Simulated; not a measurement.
# Charge state +2 of V_N-Pt_Ga in GaN (F-43m), part 2 of 2

How does the lattice of GaN (F-43m) respond to V_N-Pt_Ga at charge +2, and which states lie at the filling edge? The model is a cell of 54 host atoms with 1 site emptied and Pt put on another atom's site.

Plane-wave PAW DFT, r2SCAN; relaxation and single points of a defect supercell at fixed charge in a uniform background.

So far: Set-up; Relaxing the atoms, r2SCAN.

**3. Single point**

Level of this step: plane-wave PAW DFT, r2SCAN; single point of a charged defect supercell on the structure relaxed with r2SCAN; PAW set soft_1.

This run also reports how far each state near the gap is spread, and the spin density at the nuclei.

qp2_M2.point/input.yaml reads:

```yaml
crystal:
  checkpoint: "../qp2_M2.relax.run"
  host: checkpoint
total_charge: 2
basis:
  ecutwfc: 500
  xc_grid: 2
hamiltonian:
  xc: r2scan
  pseudopotentials: { kind: paw, paw: { folder: soft_1 } }
kpoints:
  mp_grid: { grid: [2, 2, 2], shift: [0.5, 0.5, 0.5] }
magnetization:
  spin_polarized: true
  initial_magnetization: 2
  spin_locking: { lock_magnetization: hard }
scf:
  occupations: { method: fixed }
  max_iter: 80
output:
  forces: true
  eigenvalues: true
  charged_corrections:
    epsilon: 6.0
    static_epsilon: 10.56
    defect_position: [0.375, 0.375, 0.541667]
  eigenstates: { localisation: true }
  populations: true
  efg: {}
checkpoint:
  read: "../qp2_M2.relax.run"
  write: "../qp2_M2.point.run"
  compress: false
  write_wavefunctions: false
  write_every: 100000
```

Command:

```bash
$ dft run input.yaml --threads 4 --pin off --max-ram 15073MiB --backend cpu --events-out ev --progress --plain --runs-dir out
```

Numbers of over 12 decimals in the logs are rounded to 6 here.

What it wrote:

```text
[...]
crystal.checkpoint: the structure is that of <dir>, a `relax` run, at its step 10: its result, under r2scan at a charge of 2 e; 53 atoms read, 0 with a starting moment; crystal.structure_sha256 for this input is
Pt: output.efg is read without spin–orbit coupling, which moves field gradients at and beside such atoms by some per cent and up to a factor of two; PAW files take it under magnetization.noncollinear and magnetization.spin_orbit
[...]
Crystal: 53 atoms, lattice volume = 614.353 Å³
Basis set: ecut = 500 eV, 15593 PW (Γ), exchange–correlation on 144×144×144 points (8 copies of the dense FFT grid, shifted against one another)
Bands: 296, of which v1, the nominal top of the filled ones, is band 242 counted from 1 (241 counted from 0)
Symmetry: 1 space group operations
[...]
k-points: 4 of 8 (time reversal used)
[...]
Stability of the state it starts from, as read at its close in the collinear treatment: not read, because the mixer in use, unlike msr1, does not test its closes by its own steps (another_mixer); its run was given moments
Starting moments: Σ|m| = 2 μB on 53 of 53 sites; this step starts from the density that it was given
[...]
SCF iter   1: F=—  HF=-121139.636128 eV  |F-HF|=—  |Δ(HF+E_count)|=         —  Δρ=1.21e-6 (↑1.12e-6 ↓1.21e-6)  dr2=2.22e-8  dr2_τ=2.07e-10  dr2_m=1.24e-10  M=2.000 μB ∫|m|=2.107 μB  β_m=1.20  ethr=1.48e-11  ⟨swp⟩=3.5  Hψ=5863  notcnv=0
[...]
SCF iter   2: F=-121139.636128 eV  HF=-121139.636128 eV  |F-HF|=2.75e-8  |Δ(HF+E_count)|=   2.61e-8  Δρ=8.61e-7 (↑7.95e-7 ↓8.61e-7)  dr2=1.25e-8  dr2_τ=9.81e-11  dr2_m=4.77e-11  M=2.000 μB ∫|m|=2.107 μB  ethr=4.59e-12  ⟨swp⟩=3.0  Hψ=4890  notcnv=0
SCF 1 converged in 2 iterations: F = -121139.636128 eV  dr2 = 1.25e-8
[...]
this state was not tested for a lower state beside it, because the mixer in use, unlike msr1, does not test its closes by its own steps (another_mixer; see scf.mixing.algorithm and scf.lower_state_search)
SCF converged after 2 iterations
Magnetization: 2.0000 μB (243.0000 up, 241.0000 down)
Absolute magnetization: 2.1110 μB (∫|ρ↑−ρ↓|, with the PAW one-centre terms)
[...]
Per-site moments (μB) at R_I (Å): [(0.000124856, 0.801847), (-0.000661613, 0.798428), (0.00109371, 0.800304), [... 50 left out ...]
Free energy (F): -121139.636128 eV
[...]
Internal energy: -121139.636128 eV  (E = F + TS)
E sigma→0 (E₀):  -121139.636128 eV
Fermi energy:    10.258047 (↑ 10.258047, ↓ 9.490905) eV
[...]
--- Forces (eV/Å), atoms counted from 1 ---
  atom   1  Ga     0.00182621     0.00116784    -0.00062829
  atom   2  N      0.00059616    -0.00249844    -0.00435420
  [... 9 atoms left out ...]
  atom  12  N     -0.00221146     0.01698002     0.01639829
  [... 9 atoms left out ...]
  atom  22  N     -0.00668693     0.00344918    -0.01012887
  [... 1 atom left out ...]
  atom  24  N      0.00199477    -0.00788945     0.00698265
  [... 2 atoms left out ...]
  atom  27  Ga     0.01215180     0.01466498     0.01153931
  atom  28  Pt    -0.00562563    -0.00390895    -0.00634510
  atom  29  N      0.00371837    -0.01288840    -0.00484940
  [... 2 atoms left out ...]
  atom  32  Ga    -0.00941869     0.00917670    -0.00769308
  atom  33  N      0.00609273     0.00531375     0.00349540
  [... 5 atoms left out ...]
  atom  39  N      0.00778098     0.00238750    -0.00715630
  [... 4 atoms left out ...]
  atom  44  Ga    -0.00395039    -0.01096747     0.00149347
  [... 9 atoms left out ...]
  max |Σ_I F_I| component: 4.82e-3 eV/Å
--- PAW observables at the nuclei: V_zz in 10²¹ V/m², potentials from the cell's mean, atoms counted from 1 ---
  [... 22 lines on atoms farther from the defect left out ...]
  atom  12  N  V_zz =    +5.541286   η = 0.0157   by run symmetry: allowed
            electrostatic potential = -517.258617 V   contact ρ = 1413.494492 e/Å³   contact ρ_s (e/Å³): all electrons +0.444619, valence +0.609709
  [... 18 lines on atoms farther from the defect left out ...]
  atom  22  N  V_zz =    +1.308668   η = 0.6079   by run symmetry: allowed
[...]
atom  24  N  V_zz =    +3.855638   η = 0.1691   by run symmetry: allowed
[...]
atom  27  Ga V_zz =   +20.830771   η = 0.1061   by run symmetry: allowed
[...]
atom  28  Pt V_zz =   +25.271593   η = 0.5504   by run symmetry: allowed
[...]
atom  29  N  V_zz =    +3.392739   η = 0.2224   by run symmetry: allowed
[...]
atom  32  Ga V_zz =   +19.656666   η = 0.1226   by run symmetry: allowed
[...]
atom  33  N  V_zz =    +1.302651   η = 0.5449   by run symmetry: allowed
[...]
atom  39  N  V_zz =    +1.430789   η = 0.7705   by run symmetry: allowed
[...]
atom  44  Ga V_zz =   +24.355653   η = 0.0388   by run symmetry: allowed
[...]
--- Charged-cell corrections in eV (Makov–Payne, q = +2.000 e, ε = 6.000 of the electrons, 10.560 with the ions) ---
[...]
E_corr1          = +1.630788  (monopole, q²α_M/2εL)
  F Makov-Payne    = n/a  (the rows are of the electrons' constant alone; dft place-levels tells what screens the charge)
[...]
--- Band table (eV; the first three rows and the last of 8) ---
[...]
[... further k-points left out ...]
--- Löwdin populations: 53 sites ---
  site symbol       q [e]    m [muB]
     0     Ga     12.1344    -0.0000
     1      N      5.7873    -0.0008
  [... 9 atoms left out ...]
    11      N      5.6956     0.1771
  [... 9 atoms left out ...]
    21      N      5.7764     0.0211
  [... 1 atom left out ...]
    23      N      5.7373     0.2891
  [... 2 atoms left out ...]
    26     Ga     12.2220     0.0729
    27     Pt     17.0871     0.7334
    28      N      5.7458     0.3157
  [... 2 atoms left out ...]
    31     Ga     12.2406     0.0935
    32      N      5.7769     0.0264
  [... 5 atoms left out ...]
    38      N      5.7730     0.0026
  [... 4 atoms left out ...]
    43     Ga     12.1747     0.0214
  [... 9 atoms left out ...]
  spilling = 0.001764 (of n_electrons = 484.000000)
```

The job ended after 1.8 min (4 threads of Arm Neoverse V2, shared host; peak memory 4.8 GiB; 7.2 min of CPU time).

States next to the filling edge at the first k-point, on the run's own zero (eigenstates.tsv). The participation number counts the atoms that a state is spread over, of 53; bands count from 0.

```tsv
spin	band	energy (eV)	occupation	participation	largest share on	share
down	235	8.882	1.00	31.0	N49	0.06
down	236	9.012	1.00	21.6	Pt28	0.13
down	237	9.142	1.00	15.6	Pt28	0.18
down	238	9.188	1.00	14.7	Pt28	0.20
down	239	9.462	1.00	26.5	N29	0.07
down	240	9.491	1.00	32.3	N4	0.05
down	241	10.419	0.00	9.9	Pt28	0.24
down	242	11.003	0.00	4.9	Pt28	0.40
down	243	11.128	0.00	5.2	Pt28	0.39
down	244	12.641	0.00	50.3	Ga27	0.04
down	245	13.725	0.00	17.6	Ga27	0.17
up	237	9.036	1.00	29.3	Pt28	0.08
up	238	9.055	1.00	20.4	Pt28	0.15
up	239	9.400	1.00	28.0	N49	0.06
up	240	9.453	1.00	30.8	N4	0.05
up	241	9.902	1.00	7.3	Pt28	0.31
up	242	10.028	1.00	7.6	Pt28	0.30
up	243	10.351	0.00	7.0	Pt28	0.31
up	244	12.589	0.00	49.2	Ga27	0.05
up	245	13.513	0.00	14.4	Ga27	0.21
up	246	13.792	0.00	11.1	Ga44	0.21
up	247	13.920	0.00	19.8	Pt28	0.14
```

Under r2SCAN at the first k-point of a 2×2×2 shifted mesh, the highest filled state is spin up, spread over 8 of 53 atoms, and the lowest empty one, 0.32 eV above it, is spin up, spread over 7 of 53 atoms.

Valence electrons by atom (Löwdin), nearest atoms first, with the excess over far atoms of the same element, which can also hold differences between inequivalent host sites (the log counts sites from 0):

```tsv
atom	distance from the centre (Å)	electrons	excess
Pt28	0.80	17.087	-
N12	2.48	5.696	-0.092
N24	2.50	5.737	-0.050
N29	2.51	5.746	-0.042
Ga32	2.55	12.241	0.106
Ga27	2.58	12.222	0.087
Ga44	2.68	12.175	0.040
N39	3.33	5.773	-0.014
```

The largest moments in the atoms' spheres: Pt28 0.54, N29 0.21, N24 0.19, N12 0.12, N47 0.03, N35 0.02 μB.

Isotropic hyperfine couplings from the contact spin densities (Fermi contact term with core polarisation, no dipolar part), the largest:

```tsv
atom	isotope	distance from the centre (Å)	contact spin density (e/Å³)	A (MHz)
Pt28	195Pt	0.80	-8.58	-620.1
Ga32	69Ga	2.55	0.534	42.5
Ga27	69Ga	2.58	0.320	25.5
N24	14N	2.50	0.824	19.7
N29	14N	2.51	0.816	19.5
Ga3	69Ga	5.12	0.156	12.4
Ga17	69Ga	3.37	0.144	11.5
N12	14N	2.48	0.445	10.6
Ga21	69Ga	5.12	0.131	10.4
Ga44	69Ga	2.68	0.128	10.2
```

From the caveats of place-levels on the r2SCAN run of this state at a 2×2×2 shifted mesh, each cut to its opening words:

- charge +2 (2 μB): it parts from the run at its places by a charge that spreads by about 1.4 Å along one vector (1.3 Å or more is wide), by its potential at epsilon 6, taken for [...]
- charge +2 (2 μB): the far atoms show a dipole or second moment of the defect's charge, for which the correction takes or leaves out 0.204 eV: further moments aren't read, and [...]
- charge +2 (2 μB): its displacements don't fall off away from the defect: farther atoms stand 0.016 Å off the host's places
- charge +2 (2 μB): flagged: stability check not made

**4. What came out**

* charge: +2
* total moment: 2.00 μB, locked in the input
* energy gained in the first finished relaxation of this state as set up: 1.82 eV, from the randomly displaced start
* largest displacement from the ideal sites: 0.25 Å
* atoms nearest to the centre: Pt 0.80, N 2.48, N 2.50, N 2.51, Ga 2.55, Ga 2.58 Å
* highest filled state at the first k-point: spin up, spread over 8 of 53 atoms
* lowest empty state at the first k-point: 0.32 eV above it, spin up, spread over 7 of 53 atoms
* largest moment in an atom's sphere: 0.54 μB on Pt28
* largest contact hyperfine coupling: -620 MHz (195Pt, Pt28)

What this shows: At charge +2 the cell relaxes by 1.82 eV from its start (a figure that depends in part on that start) in its first finished relaxation; after the last one (r2SCAN) atoms stand up to 0.25 Å from the ideal sites; at the first k-point the highest filled state is spread over 8 of 53 atoms and the lowest empty one lies 0.32 eV above it. place-levels (r2SCAN) holds charge +2 at 2 μB (lowest) and 0 μB (0.12 eV over the lowest), and puts (+3/+2) at -0.15 eV and (+2/+1) at -0.15 eV above the valence top, with a gap of 2.17 eV. The energy fell by 1.825 eV from the randomly displaced start; against the sites as typed, Ga44 ends farthest off, by 0.25 Å, once the mean shift is taken out. Against a neutral run at the same places, place-levels reads the difference in charge as wide (1.43 Å where it is widest against the cell, wide from 1.35 Å); the carrier so read can be that of either run. What this leaves open: r2SCAN makes the gap too small and tends to spread out bound carriers; spin–orbit coupling, which can matter with heavy atoms, is left out.

[Logs are printed without paths, hosts, clocks, repeated set-up lines and the standing remarks that a program may print on its own settings, such as how far it seeks lower states.]

[Hosts, paths, dates, database ids (printed as entryN), source tags and the programs' standing remarks are cut or masked in the printed files.]

[A defect's name tells the site on which it was built; relaxed atoms can leave that site.]

[For some hosts the program warned that the k-mesh of the response run may be too coarse for force constants and the static dielectric constant; such warnings are not shown here.]
